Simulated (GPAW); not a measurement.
# Angle-resolved view of monolayer T-SnSe2, strain +1 %, part 2 of 3

How far below the vacuum do the levels of monolayer T-SnSe2, strain +1 % lie, and where along the normal do they sit? Spin–orbit coupling is left out of the bands unless a step names it.

GPAW 26.7.0; DFT, PBEsol, PAW datasets of GPAW, plane waves, scalar-relativistic.

So far: The starting structure; Relaxing the atoms.

## Step 2: Relaxing the atoms (continued)

Step by step:

```tsv
step	energy less that of the first step (eV)	largest force (eV/Å)
1	0.0000	0.3877
2	-0.0040	0.3500
3	-0.0128	0.1544
4	-0.0154	0.0149
```

The atoms that moved most (Å):

```tsv
atom	dx	dy	dz	length
Se1	0.000	0.000	0.041	0.041
Se3	0.000	0.000	-0.041	0.041
```

Final coordinates:

```xyz
3
Lattice="3.8491 0.0000 0.0000 -1.9246 3.3334 0.0000 0.0000 0.0000 18.0557" Properties=species:S:1:pos:R:3
Se    0.0000    2.2223   10.5969
Sn    0.0000    0.0000    9.0279
Se    1.9246    1.1111    7.4588
```

Numbers from this step:

```
free energy                                                         : -13.01 eV
Fermi energy                                                        : -2.031 eV
gap on the k-mesh                                                   : 0.8102 eV
ionisation potential, upper face                                    : 6.109 eV
upper vacuum level less the lowest empty level (Kohn–Sham affinity) : 5.299 eV
ionisation potential, lower face                                    : 6.109 eV
```

The relaxation ends 5.1 meV an atom lower, with a reported largest force of 0.015 eV/Å.

## Step 3: Bands by layer

The main run: bands along the zone's path, the DOS and the planar potential.

Input file run.py:

```python
import json
import numpy as np
from ase import Atoms
from ase.parallel import paropen
from gpaw import GPAW, PW, FermiDirac, Mixer, MixerDif, setup_paths

setup_paths.insert(0, '.')
atoms = Atoms(['Se', 'Sn', 'Se'],
              cell=[[3.84911, 0.0, 0.0], [-1.924555, 3.333427, 0.0], [0.0, 0.0, 18.055728]],
              scaled_positions=[[0.333333, 0.666667, 0.586899], [0.0, 0.0, 0.5], [0.666667, 0.333333, 0.413101]],
              pbc=(True, True, True))
params = dict(mode=PW(420),
              xc='PBEsol',
              kpts={'size': (12, 12, 1), 'gamma': True},
              occupations=FermiDirac(0.02),
              nbands=-8,
              maxiter=200,
              txt='gs.txt',
              mixer=Mixer(0.05, 8, 80))
atoms.calc = calc = GPAW(**params)
atoms.get_potential_energy()
ef = calc.get_fermi_level()
nk, ns = len(calc.get_ibz_k_points()), calc.get_number_of_spins()
out = dict(free=atoms.get_potential_energy(force_consistent=True), ef=ef, nel=calc.get_number_of_electrons(), cell=atoms.cell[:], frac=atoms.get_scaled_positions(wrap=False),
           eig=[[calc.get_eigenvalues(k, s) for k in range(nk)] for s in range(ns)], forces=atoms.get_forces(apply_constraint=False))
out['v'] = calc.get_electrostatic_potential().mean(axis=(0, 1))
out['site_potential'] = calc.get_atomic_electrostatic_potentials()
dos = calc.dos(shift_fermi_level=False)
e = ef + np.arange(-30, 12, 0.05)
out['e'], out['dos'] = e - ef, dos.raw_dos(e, width=0.12)
kpts = [[0.333333, 0.333333, 0.0], [0.316667, 0.316667, 0.0], [0.3, 0.3, 0.0], [0.283333, 0.283333, 0.0], ..., [0.35, 0.3, 0.0]]  # list cut here
bands = calc.fixed_density(kpts=kpts, symmetry='off', txt='bands.txt', convergence={'bands': -2})
out['band_e'] = [[bands.get_eigenvalues(k, s) for k in range(len(kpts))] for s in range(ns)]
bands.write('bands.gpw', mode='all')
with paropen('out.json', 'w') as f:
    json.dump(out, f, default=lambda a: a.tolist())
```

Command:

```bash
gpaw-setup -f PBEsol Se > setup.log
gpaw-setup -f PBEsol Sn > setup.log
OMP_NUM_THREADS=1 mpirun -n 2 gpaw python run.py > run.log
```

Numbers of over 12 decimals in the logs are rounded to 6 here.

Log:

```text
__  _  _
 | _ |_)|_||  |
 |__||  | ||/\| - 26.7.0

units:  Angstrom and eV
cores:  2
OpenMP: True

Versions:

Paths:
        _gpaw.cpython-312-x86_64-linux-gnu.so

Git-hashes:

OMP_NUM_THREADS: 1

Environment variables:
  GPAW_CPUPY:          False
  GPAW_DEBUG:          False
  GPAW_MPI_BACKEND:    cgpaw
  GPAW_MPI_OPTIONS:    None
  GPAW_NO_C_EXTENSION: False
  GPAW_NO_GPU_MPI:     False
  GPAW_TRACE:          False
  GPAW_USE_GPUS:       False

Input parameters:
  mode=PW(ecut=420.0),
  kpts=MonkhorstPack(size=(12, 12, 1), gamma=True),
  maxiter=200,
  mixer=Pulay(name='pulay', nmaxold=8, beta=0.05, weight=80, sigma=0.015, g_ss=None),
  nbands=-8,
  occupations=Occupations(name='fermi-dirac', width=0.02, fixmagmom=False),
  xc=XC(name='PBEsol')

Diagonalizing LCAO Hamiltonian
Converting LCAO to pw mode

         Se

       Sn
             Se

Atoms  # Å, Bohr magnetons
|   | symbol |         x |        y |         z |    initial magnetic moments |
|---|--------|-----------|----------|-----------|-----------------------------|
| 0 |     Se | -0.000002 | 2.222286 | 10.596889 | ( 0.0000,  0.0000,  0.0000) |
| 1 |     Sn |  0.000000 | 0.000000 |  9.027864 | ( 0.0000,  0.0000,  0.0000) |
| 2 |     Se |  1.924557 | 1.111141 |  7.458839 | ( 0.0000,  0.0000,  0.0000) |

Unit cell  # Å
| periodic |         x |        y |         z |   lengths |     angles |
|----------|-----------|----------|-----------|-----------|------------|
|      yes |  3.849110 | 0.000000 |  0.000000 |  3.849110 |  90.000000 |
|      yes | -1.924555 | 3.333427 |  0.000000 |  3.849110 |  90.000000 |
|      yes |  0.000000 | 0.000000 | 18.055728 | 18.055728 | 120.000000 |

Number of symmetries: 2
Symmetry operations  # r_c * U_cc + t_c -> r_c
|   | kind |            matrix            |
|---|------|------------------------------|
| 0 |  E   |  1, 0, 0,  0, 1, 0,  0, 0, 1 |
| 1 |  i   | -1, 0, 0,  0,-1, 0,  0, 0,-1 |

BZ-sampling:
  Number of BZ points: 144
  Number of IBZ points: 74

  Monkhorst-Pack size: [12, 12, 1]
  Monkhorst-Pack shift: [0.041667, 0.041667, 0.0]

K-points  # in reciprocal-cell coordinates
|     |                                coordinates |     weight |
|-----|--------------------------------------------|------------|
|   0 | ( -0.00000000,  -0.00000000,   0.00000000) | 0.00694444 |
|   1 | ( -0.00000000,   0.08333333,   0.00000000) | 0.01388889 |
|   2 | ( -0.00000000,   0.16666667,   0.00000000) | 0.01388889 |
|   3 | ( -0.00000000,   0.25000000,   0.00000000) | 0.01388889 |
|   4 | ( -0.00000000,   0.33333333,   0.00000000) | 0.01388889 |
|   5 | ( -0.00000000,   0.41666667,   0.00000000) | 0.01388889 |
|   6 | ( -0.00000000,   0.50000000,   0.00000000) | 0.00694444 |
|   7 | (  0.08333333,  -0.41666667,   0.00000000) | 0.01388889 |
|   8 | (  0.08333333,  -0.33333333,   0.00000000) | 0.01388889 |
|   9 | (  0.08333333,  -0.25000000,   0.00000000) | 0.01388889 |
| ... |                                            |            |
|  73 | (  0.50000000,   0.50000000,   0.00000000) | 0.00694444 |

Plane wave coefficients: 4561
Cutoff: 420.0 eV

Spin-components: 1 (collinear spins)
Bands:           21
Projectors:      16
Spin-degeneracy: 2
Datatype:        complex128

  Storage: CPU
  Wave functions: 111_912_864 bytes (55_956_432 per core)
  Projectors: 122_571_232 bytes (61_285_616 per core)

Parallelization:
  kpt:    2
  domain: 1
  band:   1

Density:
  Valence electrons: 26.0
  Components: 1
  Grid points: [20 20 90]
  Charge: 0.0  # |e|

Potential:
  Grid points: [20 20 90]

species:
  Se:
    name:    Selenium
    Z:       34.0
    valence: 6
    core:    28
    charge:  0.0  # [|e|]
    compensation charges:
      type: gauss
      rc: 0.27  # [Å]
      lmax: 2
    cutoffs:
      filter: 1.77  # [Å]
      core: 2.67  # [Å]
    projectors
    | kind |    occ | energy [eV] | rcut [Å] |
    |------|--------|-------------|----------|
    |   4s |  2.000 |     -17.281 |    0.847 |
    |   4p |  4.000 |      -6.511 |    1.005 |
    |    s |        |       9.930 |    0.847 |
    |    p |        |      20.700 |    1.005 |
    |    d |        |       0.000 |    0.847 |

    Using partial waves for Se as LCAO basis

  Sn:
    name:    Tin
    Z:       50.0
    valence: 14
    core:    36
    charge:  0.0  # [|e|]
    compensation charges:
      type: gauss
      rc: 0.38  # [Å]
      lmax: 2
    cutoffs:
      filter: 2.23  # [Å]
      core: 2.35  # [Å]
    projectors
    | kind |    occ | energy [eV] | rcut [Å] |
    |------|--------|-------------|----------|
    |   5s |  2.000 |     -10.584 |    1.201 |
    |   5p |  2.000 |      -3.711 |    1.270 |
    |   4d | 10.000 |     -25.798 |    1.185 |
    |    s |        |      16.628 |    1.201 |
    |    p |        |      23.501 |    1.270 |
    |    d |        |       1.413 |    1.185 |

    Using partial waves for Sn as LCAO basis

Reference energy: -300052.566556  # eV

eigensolver:
  PPCG
  Converge bands: occupied
  niter=2

density mixing:
  Pulay-Mixer
  Linear mixing parameters: 0.05
  Old densities: 8
  Fourier metric: weight=80, sigma=0.015

occupation numbers:
  Fermi-Dirac:
    width: 0.0200  # eV

poisson solver:
  ecut: 3360.0  # eV

xc functional:
  name: PBEsol with 2 nearest neighbor stencil

Initialization done in: 3.198 s

convergence criteria:
- Maximum [total energy] change in last 3 cyles: 0.0005 eV / valence electron
- Maximum integral of absolute [dens]ity change: 0.0001 electrons / valence electron
- Maximum integral of absolute [eigenst]ate change: 4e-08 eV^2 / valence electron
maximum number of iterations: 200

SCF iterations
|iter     |     time |      energy | eigst |  dens |
|---------|----------|-------------|-------|-------|
|iter:   1|          |  -13.266568 | +0.03 |       |
|iter:   2|          |  -13.218512 | -1.99 | -1.24 |
|iter:   3|          |  -13.044568 | -2.07 | -1.28 |
|iter:   4|          |  -13.035656 | -2.95 | -1.53 |
|iter:   5|          |  -13.025292 | -3.04 | -1.66 |
|iter:   6|          |  -13.023665c| -3.70 | -2.02 |
|iter:   7|          |  -13.022689c| -4.23 | -2.58 |
|iter:   8|          |  -13.022717c| -5.30 | -3.15 |
|iter:   9|          |  -13.022708c| -5.98 | -3.21 |
|iter:  10|          |  -13.022709c| -6.54 | -3.81 |
|iter:  11|          |  -13.022710c| -6.63 | -3.83 |
|iter:  12|          |  -13.022710c| -7.69c| -4.59c|

Converged in 12 steps
SCF loop duration: 44.785 s (3.732 s/step)
Energy contributions relative to reference atoms: (reference = -300052.566556)

Energy contributions:
  Kinetic:          19.985461
  Coulomb:         -18.841118
  Zero:             -0.120492
  External:          0.000000
  Xc:              -14.046561
  Entropy:          -0.000000
  Spinorbit:         0.000000
  ----------------------------
  Free energy:     -13.022710
  Extrapolated:    -13.022710

dipole moment: (-6.430815, -11.138498, 0.000145)  # |e|*Ang

Fermi level: -2.028
Eigenvalues  # (at kpt = [-0.000, -0.000, 0.000])
| band index |      eig [eV] | occ [0-2] |
|------------|---------------|-----------|
|          0 |       -23.446 |     2.000 |
|        ... |               |           |
|          5 |       -15.922 |     2.000 |
|          6 |       -14.550 |     2.000 |
|          7 |        -7.953 |     2.000 |
|          8 |        -3.439 |     2.000 |
|          9 |        -2.949 |     2.000 |
|         10 |        -2.949 |     2.000 |
|         11 |        -2.540 |     2.000 |
|         12 |        -2.540 |     2.000 |
|         13 |        -0.891 |     0.000 |
|         14 |         0.510 |     0.000 |
|         15 |         2.110 |     0.000 |
|         16 |         2.110 |     0.000 |
|         17 |         3.204 |     0.000 |
|         18 |         3.438 |     0.000 |
|         19 |         4.245 |     0.000 |
|         20 |         5.567 |     0.000 |

Gap: 0.812 eV
Transition (v -> c):
  (s=0, k=22, n=12, [0.17, -0.17, 0.00]) -> (s=0, k=6, n=13, [-0.00, 0.50, 0.00])
Direct/indirect transitions are different
Direct gap: 1.117 eV
Transition at: (s=0, k=73, n=12, [0.50, 0.50, 0.00])

Forces  # eV/Ang
|        x |        y |        z |
|----------|----------|----------|
|  0.00001 |  0.00000 |  0.00074 |  # Se   0
|  0.00000 |  0.00000 |  0.00000 |  # Sn   1
| -0.00001 | -0.00000 | -0.00074 |  # Se   2

Force computation time: 0.276  # s

timing:  # [seconds]
  Total:  80.315  # ━━━━━━━━━━━━━━━━━━━━━━━━━━━━━━━━━━━━━━━━━━━━━━━━━━━━━━━━━
  Init:    2.811  # ━━
  SCF:    44.785  # ━━━━━━━━━━━━━━━━━━━━━━━━━━━━━━━━
  Forces:  0.276  #

Max RSS: 383.480  # MiB
```

It took 82 s on 2 MPI ranks of Intel Xeon at 2.80GHz (Skylake/Cascade Lake), shared host; 2.7 min of CPU time.

Numbers from this step:

| Quantity | Value |
| --- | --- |
| free energy | -13.02 eV |
| Fermi energy | -2.028 eV |
| gap on the k-mesh | 0.8123 eV |
| ionisation potential, upper face | 6.116 eV |
| upper vacuum level less the lowest empty level (Kohn–Sham affinity) | 5.304 eV |
| ionisation potential, lower face | 6.116 eV |

A(k,E), total over k along the path and E. Zero: valence-band maximum.

Values in eV⁻¹, 12 rows by 16 columns, each cell a mean:
```
1.6 1.0 1.4 1.8 1.5 1.1 1.4 1.2 1.8 1.6 0.9 0.8 0.8 1.1 1.7 1.7
0.0 0.0 0.1 0.2 1.1 1.4 0.6 1.0 1.0 0.9 1.0 0.8 0.9 0.4 0.0 0.0
0.0 0.0 0.1 0.2 0.4 0.3 0.9 0.7 0.2 0.1 0.0 0.0 0.0 0.0 0.0 0.0
1.0 0.9 0.9 0.8 0.7 0.8 0.9 0.9 0.7 0.9 0.7 0.1 0.0 0.3 0.8 0.9
0.0 0.0 0.0 0.0 0.1 0.1 0.1 0.1 0.1 0.1 0.3 0.9 1.0 0.6 0.0 0.0
1.4 1.0 1.0 1.5 1.8 2.3 3.4 3.1 1.7 1.7 1.8 1.9 1.8 1.6 1.4 1.6
0.4 0.9 1.3 1.4 1.3 2.1 0.9 1.4 2.2 1.7 0.7 0.2 0.2 0.1 0.5 0.4
0.3 0.9 0.9 1.3 1.4 0.1 0.0 0.0 0.5 0.7 1.2 1.9 1.9 1.7 1.0 0.3
2.3 1.8 1.4 0.6 0.0 0.0 0.0 0.0 0.0 0.5 0.9 0.4 0.1 0.1 1.4 2.3
0.1 0.1 0.0 0.0 0.0 0.0 0.0 0.0 0.0 0.0 0.1 0.6 0.9 0.9 0.3 0.1
0.0 0.0 0.1 0.8 0.9 0.9 0.7 0.8 0.9 1.0 0.4 0.0 0.0 0.0 0.0 0.0
0.8 0.9 0.8 0.1 0.0 0.0 0.0 0.0 0.0 0.0 0.5 1.0 0.8 0.9 0.9 0.8
```
Columns: k along the path (Å⁻¹) from 0 to 2.57; rows upwards: E (eV) from -7.28 to 5.51.

A(k,E), top over k along the path and E. Zero: valence-band maximum.

Values in eV⁻¹, 12 rows by 16 columns, each cell a mean:
```
0.41 0.25 0.34 0.46 0.35 0.21 0.25 0.22 0.38 0.37 0.25 0.25 0.24 0.29 0.44 0.43
0.01 0.01 0.02 0.04 0.25 0.29 0.10 0.20 0.23 0.21 0.26 0.22 0.23 0.11 0.01 0.01
0.01 0.01 0.02 0.04 0.10 0.08 0.20 0.16 0.04 0.02 0.01 0.01 0.01 0.01 0.01 0.01
0.32 0.27 0.25 0.21 0.17 0.19 0.19 0.20 0.18 0.22 0.18 0.02 0.01 0.10 0.24 0.30
0.01 0.01 0.01 0.01 0.02 0.03 0.05 0.04 0.03 0.03 0.08 0.24 0.26 0.17 0.02 0.01
0.49 0.32 0.33 0.51 0.61 0.79 1.11 1.03 0.58 0.57 0.62 0.65 0.63 0.54 0.47 0.53
0.14 0.33 0.46 0.47 0.40 0.60 0.29 0.41 0.67 0.52 0.20 0.05 0.05 0.05 0.16 0.13
0.09 0.28 0.25 0.34 0.37 0.02 0.01 0.01 0.12 0.20 0.36 0.52 0.51 0.47 0.30 0.10
0.63 0.48 0.37 0.17 0.01 0.01 0.00 0.00 0.01 0.14 0.24 0.11 0.02 0.04 0.35 0.63
0.02 0.02 0.01 0.01 0.01 0.01 0.01 0.01 0.01 0.01 0.01 0.17 0.25 0.24 0.08 0.02
0.00 0.01 0.02 0.16 0.19 0.22 0.19 0.20 0.21 0.21 0.08 0.01 0.01 0.01 0.01 0.00
0.10 0.12 0.14 0.02 0.00 0.00 0.00 0.00 0.00 0.01 0.09 0.16 0.13 0.13 0.12 0.10
```
Columns: k along the path (Å⁻¹) from 0 to 2.57; rows upwards: E (eV) from -7.28 to 5.51.

[end of part 2 of 3]

[Logs are printed without paths, hosts, clocks, repeated set-up lines and the standing remarks that a program may print on its own settings, such as how far it seeks lower states.]

[Hosts, paths, dates, database ids (printed as entryN), source tags and the programs' standing remarks are cut or masked in the printed files.]

[Maps of the electrostatic potential energy from the unnamed code leave out the sawtooth potential of an applied field or a dipole correction, so their vacuum need not be flat; work functions include it.]
